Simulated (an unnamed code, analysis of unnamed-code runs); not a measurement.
# Migration in TiAl2O5 (Cmcm): V_O hop (2.9 Å), charge +2, part 3 of 3

How high is the barrier when O changes place in TiAl2O5 (Cmcm)? The case: V_O hop (2.9 Å), charge +2, in a cell of 64 host atoms with 1 O taken out.

unnamed code; plane-wave PAW DFT, PBEsol; nudged elastic band between two relaxed defect structures at fixed charge in a uniform background.

So far: The structure; Relaxation of the start point, charge +2; Relaxation of the end point, charge +2.

### Step 4. Nudged elastic band, charge +2

5 movable images are laid between the ends on a pair-potential path, which keeps atoms from colliding in the first guess. Each image feels the true force across the path and a spring force along it. The highest image is set to climb to the top of the path.

This step: plane-wave PAW DFT, PBEsol; nudged elastic band between two relaxed defect structures at fixed charge in a uniform background.

Input file qp2.neb/input.yaml:

```yaml
crystal:
  lattice:
    - [7.20768884, 0.0, 0.0]
    - [0.0, 9.36046466, 0.0]
    - [0.0, 0.0, 9.64149422]
  atoms:
    - { symbol: Ti, position: [0.00053235, 0.6817593, 0.2501332] }
    - { symbol: Ti, position: [0.24819078, 0.18640105, 0.25011217] }
    - { symbol: Ti, position: [0.0005321, 0.31248278, 0.75012499] }
    - { symbol: Ti, position: [0.23420805, 0.82451071, 0.75010837] }
    - { symbol: Al, position: [0.00057845, 0.63775046, 0.9422049] }
    - { symbol: Al, position: [0.25096819, 0.14446594, 0.94585682] }
    - { symbol: Al, position: [0.00054326, 0.35894551, 0.05529136] }
    - { symbol: Al, position: [0.25082448, 0.86286843, 0.05686494] }
    - { symbol: Al, position: [0.00050498, 0.63775671, 0.55807397] }
    - { symbol: Al, position: [0.25094869, 0.14447912, 0.55437897] }
    - { symbol: Al, position: [0.00053728, 0.35895012, 0.4449472] }
    - { symbol: Al, position: [0.25078251, 0.86286837, 0.44334624] }
    - { symbol: O, position: [0.00056233, 0.80604477, 0.05386089] }
    - { symbol: O, position: [0.24971501, 0.31240457, 0.06810055] }
    - { symbol: O, position: [0.00053599, 0.18840585, 0.93117176] }
    - { symbol: O, position: [0.2685174, 0.68983514, 0.91473593] }
    - { symbol: O, position: [0.00054049, 0.18841648, 0.56907102] }
    - { symbol: O, position: [0.26849923, 0.68985035, 0.5855069] }
    - { symbol: O, position: [0.00049143, 0.80604219, 0.44640409] }
    - { symbol: O, position: [0.24971749, 0.31243012, 0.43212633] }
    - { symbol: O, position: [0.00058971, 0.54531451, 0.11598087] }
    - { symbol: O, position: [0.24539236, 0.04472632, 0.1174302] }
    - { symbol: O, position: [0.00052956, 0.45664486, 0.88190543] }
    - { symbol: O, position: [0.25573341, 0.95825012, 0.88267791] }
    - { symbol: O, position: [0.00053138, 0.26308289, 0.25012363] }
    - { symbol: O, position: [0.24591848, 0.76203765, 0.25017931] }
    - { symbol: O, position: [0.00053388, 0.74357151, 0.75012055] }
    - { symbol: O, position: [0.2510773, 0.2395229, 0.7501314] }
    - { symbol: O, position: [0.00050156, 0.54532042, 0.38429528] }
    - { symbol: O, position: [0.24541564, 0.04473852, 0.38281333] }
    - { symbol: O, position: [0.00052386, 0.45664352, 0.61835483] }
    - { symbol: O, position: [0.25558105, 0.95826309, 0.61756066] }
    - { symbol: Ti, position: [0.5005222, 0.68859586, 0.25013884] }
    - { symbol: Ti, position: [0.75287656, 0.18638789, 0.25011698] }
    - { symbol: Ti, position: [0.50053459, 0.31383868, 0.75013326] }
    - { symbol: Ti, position: [0.7668639, 0.8245295, 0.75012947] }
    - { symbol: Al, position: [0.50053877, 0.62797648, 0.96092571] }
    - { symbol: Al, position: [0.7501314, 0.14447098, 0.94587791] }
    - { symbol: Al, position: [0.50053724, 0.35420233, 0.05838003] }
    - { symbol: Al, position: [0.75026928, 0.86283662, 0.05686765] }
    - { symbol: Al, position: [0.50051641, 0.62797497, 0.53934502] }
    - { symbol: Al, position: [0.7501214, 0.14449336, 0.55438075] }
    - { symbol: Al, position: [0.5005311, 0.35419497, 0.441883] }
    - { symbol: Al, position: [0.75024888, 0.86287311, 0.44337658] }
    - { symbol: O, position: [0.50051327, 0.80929428, 0.07219136] }
    - { symbol: O, position: [0.75136451, 0.31243889, 0.0681217] }
    - { symbol: O, position: [0.5005556, 0.18703846, 0.93458507] }
    - { symbol: O, position: [0.73258153, 0.68987677, 0.9148128] }
    - { symbol: O, position: [0.50052683, 0.18703281, 0.56566857] }
    - { symbol: O, position: [0.73252374, 0.68983523, 0.58554914] }
    - { symbol: O, position: [0.50053364, 0.80929917, 0.42809914] }
    - { symbol: O, position: [0.75135022, 0.31241595, 0.43212938] }
    - { symbol: O, position: [0.50045515, 0.53947164, 0.12430856] }
    - { symbol: O, position: [0.75566071, 0.04471448, 0.11743782] }
    - { symbol: O, position: [0.50055203, 0.45299999, 0.88472996] }
    - { symbol: O, position: [0.74543725, 0.95826889, 0.88268737] }
    - { symbol: O, position: [0.50054045, 0.25676378, 0.25010599] }
    - { symbol: O, position: [0.75513059, 0.76199977, 0.25011303] }
    - { symbol: O, position: [0.74999523, 0.23952872, 0.75010526] }
    - { symbol: O, position: [0.50053793, 0.5394644, 0.37596193] }
    - { symbol: O, position: [0.75565954, 0.04472999, 0.38282726] }
    - { symbol: O, position: [0.50050735, 0.45298432, 0.61553201] }
    - { symbol: O, position: [0.74542218, 0.95827223, 0.61757741] }
total_charge: 2
basis:
  ecutwfc: 420
  xc_grid: 2
hamiltonian:
  xc: pbesol
kpoints:
  mp_grid: { grid: [1, 1, 1] }
scf:
  occupations: { method: fixed }
  max_iter: 100
output:
  forces: true
neb:
  images: 5
  f_tol: 0.05
  climbing: true
  initial_path: idpp
  max_iterations: 45
  order_check: false
  final_atoms:
    - { symbol: Ti, position: [0.00039322, 0.68534799, 0.25009102] }
    - { symbol: Ti, position: [0.24575975, 0.18529609, 0.25229589] }
[... 1 atom line left out ...]
    - { symbol: Ti, position: [0.24886653, 0.81777931, 0.7498708] }
[... 11 atom lines left out ...]
    - { symbol: O, position: [0.25029685, 0.69162751, 0.93203149] }
[... 1 atom line left out ...]
    - { symbol: O, position: [0.25269141, 0.68694333, 0.56851761] }
[... 16 atom lines left out ...]
    - { symbol: Ti, position: [0.50039497, 0.29076517, 0.7305138] }
    - { symbol: Ti, position: [0.75201349, 0.81777374, 0.74991616] }
    - { symbol: Al, position: [0.50041559, 0.67075672, 0.94775102] }
[... 3 atom lines left out ...]
    - { symbol: Al, position: [0.50043871, 0.63916903, 0.55699059] }
[... 6 atom lines left out ...]
    - { symbol: O, position: [0.75054748, 0.69168995, 0.93205579] }
[... 1 atom line left out ...]
    - { symbol: O, position: [0.74817971, 0.68694911, 0.56851106] }
[... 2 atom lines left out ...]
    - { symbol: O, position: [0.50045302, 0.54475917, 0.09189761] }
[... 1 atom line left out ...]
    - { symbol: O, position: [0.50043399, 0.73915337, 0.7557134] }
[... 6 atom lines left out ...]
    - { symbol: O, position: [0.50045133, 0.45437444, 0.63438021] }
    - { symbol: O, position: [0.74940518, 0.95492926, 0.61533112] }
```

The run is started by

```sh
$ dft run input.yaml --threads 4 --pin off --max-ram 7536MiB --backend cpu --events-out ev --progress --plain --runs-dir out
```

Numbers of over 12 decimals in the logs are rounded to 6 here.

Output:

```text
[...]
Warning: neb: disabling space-group detection — the band's intermediate images generally break the endpoint symmetry, so no spatial operation reduces the k-mesh or symmetrises the density, except that a semilocal band can use its path's symmetry ahead of [...]
[...]
parallel-image band execution: 4 concurrent image workers
NEB image 0
Crystal: 63 atoms, lattice volume = 650.486 Å³
Basis set: ecut = 420 eV, 12695 PW (Γ), exchange–correlation on 100×128×144 points (8 copies of the dense FFT grid, shifted against one another)
Bands: 251, of which v1, the nominal top of the filled ones, is band 188 counted from 1 (187 counted from 0)
Symmetry: 1 space group operations
k-points: 1
[...]
SCF iter   1: F=—  HF=-50166.621186 eV  |F-HF|=—  |Δ(HF+E_count)|=         —  Δρ=1.37e-2  dr2=2.06e0  ethr=1.77e-3  ⟨swp⟩=5.0  Hψ=776  notcnv=0  defer=61
[...]
SCF iter  13: F=-50166.236919 eV  HF=-50166.236919 eV  |F-HF|=1.07e-8  |Δ(HF+E_count)|=   2.29e-9  Δρ=1.16e-6  dr2=1.09e-8  ethr=2.66e-11  ⟨swp⟩=4.0  Hψ=734  notcnv=0
SCF 1 converged in 13 iterations: F = -50166.236919 eV  dr2 = 1.09e-8
[...]
NSCF: frozen V_eff on 1 k-points
NEB image 6
SCF iter   1: F=—  HF=-50168.326644 eV  |F-HF|=—  |Δ(HF+E_count)|=         —  Δρ=1.29e-2  dr2=1.52e0  ethr=1.77e-3  ⟨swp⟩=5.0  Hψ=773  notcnv=0  defer=60
[...]
SCF iter  13: F=-50168.085030 eV  HF=-50168.085030 eV  |F-HF|=1.78e-9  |Δ(HF+E_count)|=   9.42e-9  Δρ=9.21e-7  dr2=5.50e-9  ethr=2.66e-11  ⟨swp⟩=2.0  Hψ=785  notcnv=0
SCF 2 converged in 13 iterations: F = -50168.085030 eV  dr2 = 5.50e-9
[...]
NEB end point (image 0): max|allowed force component| = 6.437e-3 eV/Å (the criterion of neb.relax_end_points is 1.000e-2)
NEB end point (image 6): max|allowed force component| = 1.226e-2 eV/Å (the criterion of neb.relax_end_points is 1.000e-2)
NEB image 1
SCF iter   1: F=—  HF=-50165.359011 eV  |F-HF|=—  |Δ(HF+E_count)|=         —  Δρ=1.55e-2  dr2=2.80e0  ethr=1.77e-3  ⟨swp⟩=5.0  Hψ=776  notcnv=0  defer=61
[...]
SCF iter  13: F=-50164.877833 eV  HF=-50164.877833 eV  |F-HF|=2.26e-9  |Δ(HF+E_count)|=   1.00e-7  Δρ=2.26e-6  dr2=3.82e-8  ethr=2.66e-11  ⟨swp⟩=4.0  Hψ=741  notcnv=0
SCF 3 converged in 13 iterations: F = -50164.877833 eV  dr2 = 3.82e-8
NEB image 2
SCF iter   1: F=—  HF=-50163.679406 eV  |F-HF|=—  |Δ(HF+E_count)|=         —  Δρ=1.83e-2  dr2=3.82e0  ethr=1.77e-3  ⟨swp⟩=5.0  Hψ=777  notcnv=0  defer=61
[...]
SCF iter  13: F=-50163.219789 eV  HF=-50163.219789 eV  |F-HF|=2.30e-8  |Δ(HF+E_count)|=   8.40e-8  Δρ=3.27e-6  dr2=9.16e-8  ethr=2.66e-11  ⟨swp⟩=3.0  Hψ=757  notcnv=0
SCF 4 converged in 13 iterations: F = -50163.219789 eV  dr2 = 9.16e-8
NEB image 3
SCF iter   1: F=—  HF=-50163.077017 eV  |F-HF|=—  |Δ(HF+E_count)|=         —  Δρ=1.50e-2  dr2=2.25e0  ethr=1.77e-3  ⟨swp⟩=5.0  Hψ=776  notcnv=0  defer=60
[...]
SCF iter  14: F=-50162.788230 eV  HF=-50162.788230 eV  |F-HF|=3.29e-8  |Δ(HF+E_count)|=   2.36e-8  Δρ=2.85e-6  dr2=7.03e-8  ethr=2.66e-11  ⟨swp⟩=4.0  Hψ=741  notcnv=0
SCF 5 converged in 14 iterations: F = -50162.788230 eV  dr2 = 7.03e-8
NEB image 4
SCF iter   1: F=—  HF=-50164.686096 eV  |F-HF|=—  |Δ(HF+E_count)|=         —  Δρ=1.36e-2  dr2=1.80e0  ethr=1.77e-3  ⟨swp⟩=5.0  Hψ=774  notcnv=0  defer=61
[...]
SCF iter  13: F=-50164.415501 eV  HF=-50164.415501 eV  |F-HF|=2.55e-9  |Δ(HF+E_count)|=   1.05e-7  Δρ=2.34e-6  dr2=4.36e-8  ethr=2.66e-11  ⟨swp⟩=4.0  Hψ=740  notcnv=0
SCF 6 converged in 13 iterations: F = -50164.415501 eV  dr2 = 4.36e-8
NEB image 5
SCF iter   1: F=—  HF=-50167.018845 eV  |F-HF|=—  |Δ(HF+E_count)|=         —  Δρ=1.31e-2  dr2=1.63e0  ethr=1.77e-3  ⟨swp⟩=5.0  Hψ=775  notcnv=0  defer=60
[...]
SCF iter  12: F=-50166.759112 eV  HF=-50166.759112 eV  |F-HF|=4.34e-8  |Δ(HF+E_count)|=   2.62e-7  Δρ=3.46e-6  dr2=9.20e-8  ethr=2.66e-11  ⟨swp⟩=4.0  Hψ=748  notcnv=0
SCF 7 converged in 12 iterations: F = -50166.759112 eV  dr2 = 9.20e-8
NEB iter   1: max|band force component| = 3.329e0 eV/Å  barrier→ = 3.4487 eV  barrier← = 5.2968 eV  Δτ_max = 0.1845 Å  (91 SCF iters)
[... from here on, the SCF cycles and remarks between the steps are left out ...]
NEB iter   2: max|band force component| = 2.090e0 eV/Å  barrier→ = 2.4897 eV  barrier← = 4.3378 eV  Δτ_max = 0.2000 Å  (54 SCF iters)
NEB iter   3: max|band force component| = 2.208e0 eV/Å  barrier→ = 2.1573 eV  barrier← = 4.0055 eV  Δτ_max = 0.0620 Å  (55 SCF iters)
NEB iter   4: max|band force component| = 6.619e-1 eV/Å  barrier→ = 2.1067 eV  barrier← = 3.9548 eV  Δτ_max = 0.0295 Å  (49 SCF iters)
NEB iter   5: max|band force component| = 3.566e-1 eV/Å  barrier→ = 2.0814 eV  barrier← = 3.9295 eV  CI = image 3  Δτ_max = 0.0512 Å  (45 SCF iters)
NEB iter   6: max|band force component| = 2.657e-1 eV/Å  barrier→ = 2.0814 eV  barrier← = 3.9296 eV  CI = image 3  Δτ_max = 0.0159 Å  (44 SCF iters)
NEB iter   7: max|band force component| = 1.061e-1 eV/Å  barrier→ = 2.0790 eV  barrier← = 3.9271 eV  CI = image 3  Δτ_max = 0.0059 Å  (39 SCF iters)
NEB iter   8: max|band force component| = 3.446e-2 eV/Å  barrier→ = 2.0784 eV  barrier← = 3.9265 eV  CI = image 3  Δτ_max = 0.0000 Å  (35 SCF iters)
SCF converged after 7 iterations
Free energy (F): -50164.158569 eV
[...]
Internal energy: -50164.158569 eV  (E = F + TS)
E sigma→0 (E₀):  -50164.158569 eV
Fermi energy:    7.152894 eV
[...]
--- Forces (eV/Å), atoms counted from 1 ---
  atom   1  Ti     0.00005233    -0.00486435     0.00357723
  atom   2  Ti    -0.00528436     0.00087198    -0.00207022
  [... 1 atom left out ...]
  atom   4  Ti     0.00823742     0.00579483     0.00849482
  [... 11 atoms left out ...]
  atom  16  O      0.00616864    -0.00611073    -0.01020234
  [... 1 atom left out ...]
  atom  18  O      0.00617106    -0.00146692    -0.00167714
  [... 16 atoms left out ...]
  atom  35  Ti     0.00245773    -0.01053300     0.00339189
  [... 1 atom left out ...]
  atom  37  Al    -0.00048612     0.00535786    -0.00483817
  [... 3 atoms left out ...]
  atom  41  Al     0.00283396    -0.01082316     0.01254348
  [... 6 atoms left out ...]
  atom  48  O      0.00274332     0.00207282    -0.00609293
  [... 1 atom left out ...]
  atom  50  O     -0.00470415     0.00273650    -0.00535963
  [... 4 atoms left out ...]
  atom  55  O     -0.00472794     0.00376905    -0.00233577
  [... 6 atoms left out ...]
  atom  62  O     -0.00804849     0.00373267     0.00046971
  [... 1 atom left out ...]
  max |Σ_I F_I| component: 3.64e-5 eV/Å
--- Band table (eV) ---
[...]
this run last wrote the band of iteration 8 to <dir>
--- NEB band (7 images, 8 band iterations, 412 SCF iterations) ---
  forward barrier  = 2.078351 eV
  backward barrier = 3.926461 eV
  climbing image's point = of an order that was not read
  energies are F+E_penalty+E_count in eV, relative to image 0
  image     s (Å)  Δ vs image 0  max|band force component| (eV/Å)
      0    0.0000      0.000000                                 —
      1    0.6011      0.459215                          3.446e-2
      2    1.2024      1.228127                          2.249e-2
  *   3    1.8036      2.078351                          1.879e-2
      4    2.4267      0.784995                          1.816e-2
      5    3.0497     -1.184422                          2.536e-2
      6    3.6727     -1.848110                                 —
  climbing-image geometry (image 3):
  cell:  # Å, volume = 650.4857 Å³
    - [7.20768884, 0.0, 0.0]
    - [0.0, 9.36046466, 0.0]
    - [0.0, 0.0, 9.64149422]
  atoms:
    - { symbol: Ti, position: [0.000401, 0.687535, 0.253053] }
    - { symbol: Ti, position: [0.242940, 0.180239, 0.252437] }
    - { symbol: Ti, position: [0.000469, 0.320355, 0.752112] }
    - { symbol: Ti, position: [0.241395, 0.815476, 0.752365] }
    - { symbol: Al, position: [0.000346, 0.643191, 0.953897] }
    - { symbol: Al, position: [0.252686, 0.149674, 0.942218] }
    - { symbol: Al, position: [0.000521, 0.363170, 0.058071] }
    - { symbol: Al, position: [0.249584, 0.865064, 0.055854] }
    - { symbol: Al, position: [0.000446, 0.639415, 0.554557] }
    - { symbol: Al, position: [0.249800, 0.139771, 0.557154] }
    - { symbol: Al, position: [0.000532, 0.358875, 0.446383] }
    - { symbol: Al, position: [0.252395, 0.856942, 0.445955] }
    - { symbol: O, position: [0.000300, 0.818776, 0.071496] }
    - { symbol: O, position: [0.248078, 0.315929, 0.073524] }
    - { symbol: O, position: [0.000527, 0.191462, 0.930887] }
    - { symbol: O, position: [0.247658, 0.700180, 0.934748] }
    - { symbol: O, position: [0.000485, 0.187249, 0.573395] }
    - { symbol: O, position: [0.261553, 0.687970, 0.576602] }
    - { symbol: O, position: [0.000462, 0.807591, 0.441831] }
    - { symbol: O, position: [0.249323, 0.306812, 0.431337] }
    - { symbol: O, position: [0.000341, 0.547393, 0.121680] }
    - { symbol: O, position: [0.255503, 0.048254, 0.113367] }
    - { symbol: O, position: [0.000489, 0.461804, 0.885263] }
    - { symbol: O, position: [0.264455, 0.961262, 0.878955] }
    - { symbol: O, position: [0.000548, 0.257178, 0.251677] }
    - { symbol: O, position: [0.250045, 0.761103, 0.252755] }
    - { symbol: O, position: [0.000520, 0.748167, 0.747276] }
    - { symbol: O, position: [0.254229, 0.251341, 0.750773] }
    - { symbol: O, position: [0.000401, 0.543981, 0.384149] }
    - { symbol: O, position: [0.246676, 0.040265, 0.384056] }
    - { symbol: O, position: [0.000475, 0.458346, 0.618522] }
    - { symbol: O, position: [0.255673, 0.953391, 0.619924] }
    - { symbol: Ti, position: [0.500404, 0.688536, 0.248941] }
    - { symbol: Ti, position: [0.758120, 0.180247, 0.252381] }
    - { symbol: Ti, position: [0.500514, 0.327156, 0.736539] }
    - { symbol: Ti, position: [0.759709, 0.815680, 0.752282] }
    - { symbol: Al, position: [0.500352, 0.645738, 0.953539] }
    - { symbol: Al, position: [0.748311, 0.149743, 0.942190] }
    - { symbol: Al, position: [0.500483, 0.349967, 0.082758] }
    - { symbol: Al, position: [0.751105, 0.865088, 0.055754] }
    - { symbol: Al, position: [0.500445, 0.624164, 0.547966] }
    - { symbol: Al, position: [0.751213, 0.139798, 0.557014] }
    - { symbol: Al, position: [0.500545, 0.350549, 0.426238] }
    - { symbol: Al, position: [0.748493, 0.856929, 0.445938] }
    - { symbol: O, position: [0.500424, 0.812086, 0.070324] }
    - { symbol: O, position: [0.752907, 0.315875, 0.073482] }
    - { symbol: O, position: [0.500434, 0.219819, 0.931960] }
    - { symbol: O, position: [0.752976, 0.700106, 0.934480] }
[...]
- { symbol: O, position: [0.736474, 0.961343, 0.878907] }
    - { symbol: O, position: [0.500500, 0.253201, 0.252686] }
    - { symbol: O, position: [0.750759, 0.760970, 0.252884] }
    - { symbol: O, position: [0.746775, 0.251291, 0.750950] }
    - { symbol: O, position: [0.499985, 0.539063, 0.367260] }
    - { symbol: O, position: [0.754271, 0.040210, 0.383949] }
    - { symbol: O, position: [0.501740, 0.439766, 0.588331] }
    - { symbol: O, position: [0.745364, 0.953511, 0.619830] }
```

Wall time 3.7 min (4 threads of Arm Neoverse V2, shared host); peak memory 2.4 GiB.

Images along the path:

```
image  path (Å)  energy (eV)     O55: x, y, z (Å)
    0     0.000       0.0000  3.608, 4.240, 8.530
    1     0.601       0.4592  3.606, 4.517, 8.213
    2     1.202       1.2281  3.604, 4.887, 7.851
    3     1.804       2.0784  3.604, 5.357, 7.591
    4     2.427       0.7850  3.603, 5.889, 7.429
    5     3.050      -1.1844  3.605, 6.448, 7.335
    6     3.673      -1.8481  3.607, 6.919, 7.286
```

This step gave:

```yaml
free_energy: -50164.1586 eV
barrier_forward: 2.078 eV
barrier_backward: 3.926 eV
end_less_start: -1.848 eV
hop_length: 2.953 Å
```

Track of the atom that was set to move:

```
image  x (Å)  y (Å)  z (Å)  nearest neighbour  distance (Å)
    0  3.608   4.24   8.53                 Al         1.795
    1  3.606  4.517  8.213                 Al          1.76
    2  3.604  4.887  7.851                 Al          1.75
    3  3.604  5.357  7.591                 Al         1.744
    4  3.603  5.889  7.429                 Al         1.769
    5  3.605  6.448  7.335                 Al         1.854
    6  3.607  6.919  7.286                 Ti         1.958
```

The band met its tolerance of 0.05 eV/Å after 8 iterations, with image 3 on top (the start counts as 0). O55, which moves farthest between the ends, has 2 Al at 1.80 to 1.91 Å and 1 Ti at 1.84 Å nearest at the start and 1 Al at 1.74 Å at the top.

### Step 5. Summary of results

```json
{
  "barrier forward": "2.08 eV",
  "barrier backward": "3.93 eV",
  "end less start": "-1.85 eV",
  "hop length": "2.95 Å",
  "band iterations, as the log counts them": "8"
}
```

The top of the band lies 2.08 eV above the start and 3.93 eV above the end. The ends differ by 1.85 eV, so they aren't like places or like states; the smaller barrier is only the way out of the higher one. With an assumed prefactor of 1e13 per second it gives one hop a second along this one path at about 810 K; whether such hops link up through the crystal wasn't checked. The order of the top as a saddle was not checked for all atoms, so a bent path could be lower. No image-charge correction is applied; it largely cancels along a path if the charge stays localised alike. Keep in mind: sampling at the zone centre alone can move energies of charged and open-shell states by tenths of an eV or more in cells of this size; periodic copies of the defect are only 7.2 Å apart.

[Logs are printed without paths, hosts, clocks, repeated set-up lines and the standing remarks that a program may print on its own settings, such as how far it seeks lower states.]

[Hosts, paths, dates, database ids (printed as entryN), source tags and the programs' standing remarks are cut or masked in the printed files.]
